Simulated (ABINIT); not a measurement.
Two runs on CdSe (Cadmoselite).

The database entry behind the starting cell differs from later determinations by our own check (inner coordinate of an old entry), so it need not match the best structure at ambient conditions.

It takes space group P6_3mc (No. 186, hexagonal). Conventional cell: a = 4.300 Å, b = 4.300 Å, c = 7.020 Å, α = 90.00°, β = 90.00°, γ = 120.00°. Cd has 4 Se at 2.61 to 2.70 Å nearest. Nearest to Se lie 4 Cd at 2.61 to 2.70 Å. Farther neighbours and most contacts between anions are not listed.

```
Cd Se
1.0
     4.30000    0.00000    0.00000
    -2.15000    3.72391    0.00000
     0.00000    0.00000    7.02000
Cd Se
2 2
Cartesian
  0.0000 2.4826 0.0000
  2.1500 1.2413 3.5100
  0.0000 2.4826 2.7027
  2.1500 1.2413 6.2127
```

The cell and positions come from the Crystallography Open Database and are kept as given unless a step says otherwise.

The first (ABINIT, G0W0 on PBE, norm-conserving files, 3×3×2 mesh, 118 bands, screening to 106.1 eV, Godby-Needs plasmon pole) moved the gap on the mesh from 0.70 eV to 1.23 eV.

Q: What gap does the second give (ABINIT, evGW on PBE, norm-conserving files, 3×3×2 mesh, 118 bands, screening to 106.1 eV, Godby-Needs plasmon pole, carried to self-consistency)?

1.43 eV, that is +0.20 eV from the first. Updating W too weakens the screening and widens the gap further.

The 3×3×2 mesh is coarse for this cell, which bears on the long-range parts of exchange and screening.

In the updated screening the q = 0 part is built from Kohn-Sham bands under a rigid shift, the other q from the quasiparticle levels.

Measured cost of this study's runs, whether or not they are used above (ABINIT, PBE, CdSe, 4 atoms, cutoff 48 Ha), all on 8 MPI ranks of Intel Xeon Platinum 8488C (Sapphire Rapids), shared host:

| run | k-mesh | bands | screening cutoff | frequencies | runs | wall time |
| --- | --- | --- | --- | --- | --- | --- |
| SCF | 6×6×4 | – | – | – | 1 | 2.1 min |
| states at fixed density | 3×3×2 | 128 | – | – | 1 | 71 s |
| screening | 3×3×2 | 118 | 3.9 Ha | plasmon pole | 1 | 48 s |
| G0W0 self-energy | 3×3×2 | 118 | 3.9 Ha | plasmon pole | 1 | 5.5 s |
| screening, one cycle | 3×3×2 | 118 | 3.9 Ha | plasmon pole | 6 | 23 to 33 s each |
| evGW self-energy, one cycle | 3×3×2 | 118 | 3.9 Ha | plasmon pole | 3 | 1.8 min each |

Each time is that of one step. Some steps read the files of earlier runs, which need not all be listed here.

[Paths, hosts, dates, memory and timing lines, banners, echoed tables and standing remarks are left out of the program output.]

[Logs are printed without paths, hosts, clocks, repeated set-up lines and the standing remarks that a program may print on its own settings, such as how far it seeks lower states.]

[Runs of the session that timed out or met a known fault of the program may be left out.]

[Hosts, paths, dates, database ids (printed as entryN), source tags and the programs' standing remarks are cut or masked in the printed files.]

[G0W0 gaps are taken among the corrected bands and points alone; a level outside them can change the order at an edge.]

[Where the unnamed code stands beside ABINIT at settings called matched, ABINIT's density can come from a denser mesh and the files from another edition; pairs whose starting gaps differed by over 0.03 eV were left out, so agreement reads better than it is.]
